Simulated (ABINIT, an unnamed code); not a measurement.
# A GW chain in ABINIT: H4C (I-43m), part 3 of 3

Wanted: ground state, empty states, screening and self-energy for H4C (I-43m).

ABINIT 10.8.3.22 (patched build); LDA and many-body steps on it, plane waves. Known limits of the many-body steps: not at the basis limit.

So far. Step 3 (Bands along the symmetry lines): The gap is 7.292 eV, as in the run before at this level. Step 4 (Empty states on the mesh, 4×4×4 mesh, 37 bands): On this mesh the gap is 7.292 eV.

### Step 5. Screening, 4×4×4 mesh, 33 bands, screening to 98 eV

The RPA dielectric matrix is built and inverted for each q.

This step: RPA screening on LDA, plane waves, norm-conserving pseudopotentials.

File run.abi:

```
acell 3*1.0 Angstrom
rprim 
  -2.478924680900 2.478924680900 2.478924680900
  2.478924680900 -2.478924680900 2.478924680900
  2.478924680900 2.478924680900 -2.478924680900
ntypat 2
znucl 1 6
natom 5
typat 1 1 1 1 2
xred 
  0.000000000000 0.000000000000 0.746312870000
  0.746312870000 0.000000000000 0.000000000000
  0.000000000000 0.746312870000 0.000000000000
  0.253687130000 0.253687130000 0.253687130000
  0.000000000000 0.000000000000 0.000000000000
pp_dirpath "pseudos"
pseudos "H.upf, C.upf"
ecut 37
ngkpt 4 4 4
nshiftk 1
shiftk 0 0 0
kptopt 1
chksymbreak 0
istwfk *1
occopt 1
irdwfk 1
optdriver 3
nband 33
ecuteps 3.6
inclvkb 2
awtr 1
symchi 1
indata_prefix "in"
outdata_prefix "out"
tmpdata_prefix "tmp"
```

On the command line:

```console
$ abinit run.abi > log
```

Numbers of over 12 decimals in the logs are rounded to 6 here.

Output:

```text
.Version 10.8.3.22 of ABINIT. v10.8.2 released Aug 2026.

 Symmetries : space group I-4 3 m (#217); Bravais cI (body-center cubic)
[... echo of the input left out ...]
== DATASET  1 ==================================================================
-   mpi_nproc: 1, omp_nthreads: -1 (-1 if OMP is not activated)

--- !DatasetInfo
iteration_state: {dtset: 1, }
dimensions: {natom: 5, nkpt: 8, mband: 33, nsppol: 1, nspinor: 1, nspden: 1, mpw: 4434, }
cutoff_energies: {ecut:  37.0, pawecutdg:  -1.0, }
electrons: {nelect:   8.00000000E+00, charge:   0.00000000E+00, occopt:   1.00000000E+00, tsmear:   1.00000000E-02, }

 SCREENING: Calculation of the susceptibility and dielectric matrices

 Based on a program developped by R.W. Godby, V. Olevano, G. Onida, and L. Reining.
 Incorporated in ABINIT by V. Olevano, G.-M. Rignanese, and M. Torrent.
.Using double precision arithmetic ; gwpc =  8

[... cell and pseudopotentials left out ...]
--------------------------------------------------------------------------------

 ==== K-mesh for the wavefunctions ====
 Number of points in the irreducible wedge :     8
[... list of points left out ...]
 Together with 24 symmetry operations and time-reversal symmetry
 yields    64 points in the full Brillouin Zone.

 ==== Q-mesh for the screening function ====
 Number of points in the irreducible wedge :     8
[... list of points left out ...]
 Together with 24 symmetry operations and time-reversal symmetry
 yields    64 points in the full Brillouin Zone.

 setmesh: FFT mesh size selected  =    24x   24x   24
          total number of points  =        13824

 vcoul_init : cutoff-mode = AUXILIARY_FUNCTION
 q-points for optical limit:   1
     1)      0.000010    0.000020    0.000030

- screening: taking advantage of time-reversal symmetry
- Maximum band index for partially occupied states nbvw = 4
- Remaining bands to be divided among processors   nbcw = 29
- Number of bands treated by each node ~29

 Number of electrons calculated from density =    8.0000; Expected =    8.0000
 average of density, n =  0.019456
 r_s =    2.3065
 omega_plasma =   13.4548 [eV]

 calculating chi0 at frequencies [eV] :
  1    0.000000E+00    0.000000E+00
  2    0.000000E+00    1.345480E+01

--------------------------------------------------------------------------------
  q-point number  1        q = ( 0.000000, 0.000000, 0.000000) [r.l.u.]
--------------------------------------------------------------------------------
[... chi0 elements left out ...]
 For q-point:  0.000010 0.000020 0.000030
  dielectric constant =   1.6092
  dielectric constant without local fields =   1.8116

  Average fulfillment of the sum rule on Im[epsilon] for q-point    1 :     55.13  [%]
[... wings left out ...]
  q-point number  2        q = ( 0.250000, 0.000000, 0.000000) [r.l.u.]
--------------------------------------------------------------------------------
[... chi0 elements left out ...]
  Average fulfillment of the sum rule on Im[epsilon] for q-point    2 :     76.12  [%]

 [... 6 further q-points ...]
```

Numbers from this step:

| Quantity | Value |
| --- | --- |
| ε∞ with local fields, on this mesh, along the program's q direction | 1.609 |
| the same without local fields | 1.812 |
| plasma frequency | 13.45 eV |
| plane waves in the screening matrix | 141 |

Local fields lower ε∞ by 11 %.

### Step 6. Self-energy, 4×4×4 mesh, 33 bands, screening to 98 eV

The self-energy is evaluated for the states that the input lists, and the levels follow from it, in one-shot runs by the linearised quasiparticle equation.

This step: G0W0 on LDA, plane waves, norm-conserving pseudopotentials.

run.abi: that of step 5 with these lines changed.

```diff
@@ -26,8 +26,15 @@
 irdwfk 1
-optdriver 3
+optdriver 4
 nband 33
+gwcalctyp 0
+ecutsigx 37
+symsigma 1
+nkptgw 1
+kptgw 
+  0.0000000000 0.0000000000 0.0000000000
+bdgw 
+  2 8
 ecuteps 3.6
-inclvkb 2
-awtr 1
-symchi 1
+irdscr 1
+ppmodel 1
 indata_prefix "in"
```

On the command line:

```console
$ abinit run.abi > log
```

Output:

```text
.Version 10.8.3.22 of ABINIT. v10.8.2 released Aug 2026.

 Symmetries : space group I-4 3 m (#217); Bravais cI (body-center cubic)
[... echo of the input left out ...]
== DATASET  1 ==================================================================
-   mpi_nproc: 1, omp_nthreads: -1 (-1 if OMP is not activated)

--- !DatasetInfo
iteration_state: {dtset: 1, }
dimensions: {natom: 5, nkpt: 8, mband: 33, nsppol: 1, nspinor: 1, nspden: 1, mpw: 4434, }
cutoff_energies: {ecut:  37.0, pawecutdg:  -1.0, }
electrons: {nelect:   8.00000000E+00, charge:   0.00000000E+00, occopt:   1.00000000E+00, tsmear:   1.00000000E-02, }

 SIGMA: Calculation of the GW corrections

 Based on a program developped by R.W. Godby, V. Olevano, G. Onida, and L. Reining.
 Incorporated in ABINIT by V. Olevano, G.-M. Rignanese, and M. Torrent.
.Using double precision arithmetic ; gwpc =  8

[... cell and pseudopotentials left out ...]
--------------------------------------------------------------------------------

 ==== K-mesh for the wavefunctions ====
 Number of points in the irreducible wedge :     8
[... list of points left out ...]
 Together with 24 symmetry operations and time-reversal symmetry
 yields    64 points in the full Brillouin Zone.

 ==== Q-mesh for screening function ====
 Number of points in the irreducible wedge :     8
[... list of points left out ...]
 Together with 24 symmetry operations and time-reversal symmetry
 yields    64 points in the full Brillouin Zone.

 vcoul_init : cutoff-mode = AUXILIARY_FUNCTION
 q-points for optical limit:   1
     1)      0.000010    0.000020    0.000030
 setmesh: FFT mesh size selected  =    40x   40x   40
          total number of points  =        64000

 Number of electrons calculated from density =    8.0000; Expected =    8.0000
 average of density, n =  0.019456
 r_s =    2.3065
 omega_plasma =   13.4548 [eV]

 === KS Band Gaps ===
  >>>> For spin  1
   Minimum direct gap =   7.2921 [eV], located at k-point      :   0.0000  0.0000  0.0000
   Fundamental gap    =   7.2921 [eV], Top of valence bands at :   0.0000  0.0000  0.0000
                                       Bottom of conduction at :   0.0000  0.0000  0.0000
 SIGMA fundamental parameters:
 PLASMON POLE MODEL  1
 number of plane-waves for SigmaX                 4417
 number of plane-waves for SigmaC and W            141
 number of plane-waves for wavefunctions          4417
 number of bands                                    33
 number of independent spin polarizations            1
 number of spinorial components                      1
 number of k-points in IBZ                           8
 number of q-points in IBZ                           8
 number of symmetry operations                      24
 number of k-points in BZ                           64
 number of q-points in BZ                           64
 number of frequencies for dSigma/dE                 9
 frequency step for dSigma/dE [eV]                0.25
 number of omega for Sigma on real axis              0
 max omega for Sigma on real axis  [eV]           0.00
 zcut for avoiding poles [eV]                     0.10

 EPSILON^-1 parameters (SCR file):
 dimension of the eps^-1 matrix on file            141
 dimension of the eps^-1 matrix used               141
 number of plane-waves for wavefunctions          4417
 number of bands                                    33
 number of q-points in IBZ                           8
 number of frequencies                               2
 number of real frequencies                          1
 number of imag frequencies                          1

 matrix elements of self-energy operator (all in [eV])

 Perturbative Calculation

--- !SelfEnergy_ee
iteration_state: {dtset: 1, }
kpoint     : [   0.000,    0.000,    0.000, ]
spin       : 1
KS_gap     :    7.292
QP_gap     :   11.618
Delta_QP_KS:    4.326
data: !SigmaeeData |
     Band     E0 <VxcDFT>   SigX SigC(E0)      Z dSigC/dE  Sig(E)    E-E0       E
        2  -6.945 -14.081 -19.228   2.153   0.844  -0.185 -16.609  -2.527  -9.472
        3  -6.945 -14.081 -19.228   2.153   0.844  -0.185 -16.609  -2.527  -9.472
        4  -6.945 -14.081 -19.228   2.153   0.844  -0.185 -16.609  -2.527  -9.472
        5   0.347  -6.506  -2.657  -1.849   0.899  -0.113  -4.708   1.798   2.145
        6   5.306  -8.475  -3.483  -1.995   0.890  -0.124  -5.808   2.666   7.972
        7   5.306  -8.475  -3.483  -1.995   0.890  -0.124  -5.808   2.666   7.972
        8   5.306  -8.475  -3.483  -1.995   0.890  -0.124  -5.808   2.666   7.972

== END DATASET(S) ==============================================================
================================================================================

 -outvars: echo values of variables after computation  --------
           etotal      0.0000000000E+00
            nband          33
             nkpt           8
          spgroup         217
 [... the other variables as echoed above ...]

 Calculation completed.
```

This step gave:

```yaml
g0w0_gap_on_the_points_computed: 11.62 eV
starting_gap_on_the_mesh: 7.292 eV
k_of_the_valence_top: 0, 0, 0
k_of_the_conduction_bottom: 0, 0, 0
z_at_the_valence_top: 0.844
z_at_the_conduction_bottom: 0.899
least_direct_g0w0_gap_on_the_computed_points: 11.62 eV
```

The gap on the mesh goes from 7.29 eV to 11.62 eV, a correction of +4.32 eV.

Limits: finite bands, cutoff and mesh. v1 is the top filled band, c1 the lowest empty one. Levels before and after the correction, in eV, zero at the valence-band top of each column:

|  | conduction bottom | valence top |
| --- | --- | --- |
| Kohn-Sham | 7.29 | 0.00 |
| G0W0 | 11.62 | 0.00 |

|  | level | energy (eV) |
| --- | --- | --- |
| Kohn-Sham | Γ v3-v1 | 0.000 |
| Kohn-Sham | Γ c1 | 7.292 |
| Kohn-Sham | Γ c2-c4 | 12.251 |
| G0W0 | Γ v3-v1 | 0.000 |
| G0W0 | Γ c1 | 11.617 |
| G0W0 | Γ c2-c4 | 17.444 |

### Step 8. What came out

* LDA gap: 7.29 eV, direct
* G0W0 gap on the mesh: 11.62 eV
* GW settings: 4×4×4 mesh, 33 bands, screening to 98 eV, Godby-Needs plasmon pole
* known limits: not at the basis limit

In words: G0W0 moves the gap on the mesh from 7.29 eV to 11.62 eV (+4.32 eV), with Z of 0.84 and 0.90 at the edges. Local fields lower the RPA ε∞ on this mesh from 1.81 to 1.61. Only 1 of the mesh's irreducible points was corrected, so a valley elsewhere could overtake. Bands and cutoff are finite, so the gap is not at the basis limit. The miss can reach some tenths of an eV and take either sign; the mesh is an error of its own. In the G0W0 run levels were corrected at 1 k point alone, so a gap called «on the mesh» is the least over those, and an edge elsewhere would be missed.

[Paths, hosts, dates, memory and timing lines, banners, echoed tables and standing remarks are left out of the program output.]

[Logs are printed without paths, hosts, clocks, repeated set-up lines and the standing remarks that a program may print on its own settings, such as how far it seeks lower states.]

[Runs of the session that timed out or met a known fault of the program may be left out.]

[Hosts, paths, dates, database ids (printed as entryN), source tags and the programs' standing remarks are cut or masked in the printed files.]

[G0W0 gaps are taken among the corrected bands and points alone; a level outside them can change the order at an edge.]

[Where the unnamed code stands beside ABINIT at settings called matched, ABINIT's density can come from a denser mesh and the files from another edition; pairs whose starting gaps differed by over 0.03 eV were left out, so agreement reads better than it is.]
